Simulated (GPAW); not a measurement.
Two runs on GeSe (Pnma).

The database entry behind the starting cell differs from later determinations by our own check (about 0.3 % short), so it need not match the best structure at ambient conditions.

```
Ge Se
1.0
    10.79000    0.00000    0.00000
     0.00000    3.82000    0.00000
     0.00000    0.00000    4.38000
Ge Se
4 4
Cartesian
  1.3056 2.8650 3.9157
  6.7006 2.8650 2.6543
  4.0894 0.9550 1.7257
  9.4844 0.9550 0.4643
  9.1931 2.8650 2.1769
  3.7981 2.8650 0.0131
  6.9919 0.9550 4.3669
  1.5969 0.9550 2.2031
```

The cell and positions come from the Crystallography Open Database and are kept as given unless a step says otherwise.

The first (GPAW, G0W0 on PBE, PAW, 2×4×4 mesh, 144 bands, screening to 50 eV, Godby-Needs plasmon pole) moved the gap on the mesh from 0.72 eV to 0.93 eV.

What gap does the second give (GPAW, G0W0 with rALDA vertex on PBE, PAW, 2×4×4 mesh, 67 bands, screening to 30 eV, Godby-Needs plasmon pole)?

0.94 eV, that is +0.01 eV from the first. 

These stock PAW sets were not made for GW; the filled d or f shell of Ge and Se lies in the frozen core, which bears on start and correction.

In the G0W0 with rALDA vertex run levels were corrected at 1 k point alone, so a gap called «on the mesh» is the least over those, and an edge elsewhere would be missed.

Measured cost of this study's runs, whether or not they are used above (GPAW, PBE, GeSe, 8 atoms, k-mesh 2×4×4, cutoff 450 eV), all on 4 MPI ranks of Intel Xeon 6975P-C (Granite Rapids), shared host:

| run | bands | screening cutoff | frequencies | wall time |
| --- | --- | --- | --- | --- |
| states at fixed density | 154 | – | – | 1.7 min |
| GW | 144 | 50 eV | plasmon pole | 18 min |
| GW | 67 | 30 eV | plasmon pole | 4.6 min |

Each time is that of one step. Some steps read the files of earlier runs, which need not all be listed here.

[Paths, hosts, dates, memory and timing lines, banners, echoed tables and standing remarks are left out of the program output.]

[Logs are printed without paths, hosts, clocks, repeated set-up lines and the standing remarks that a program may print on its own settings, such as how far it seeks lower states.]

[Runs of the session that timed out or met a known fault of the program may be left out.]

[Hosts, paths, dates, database ids (printed as entryN), source tags and the programs' standing remarks are cut or masked in the printed files.]
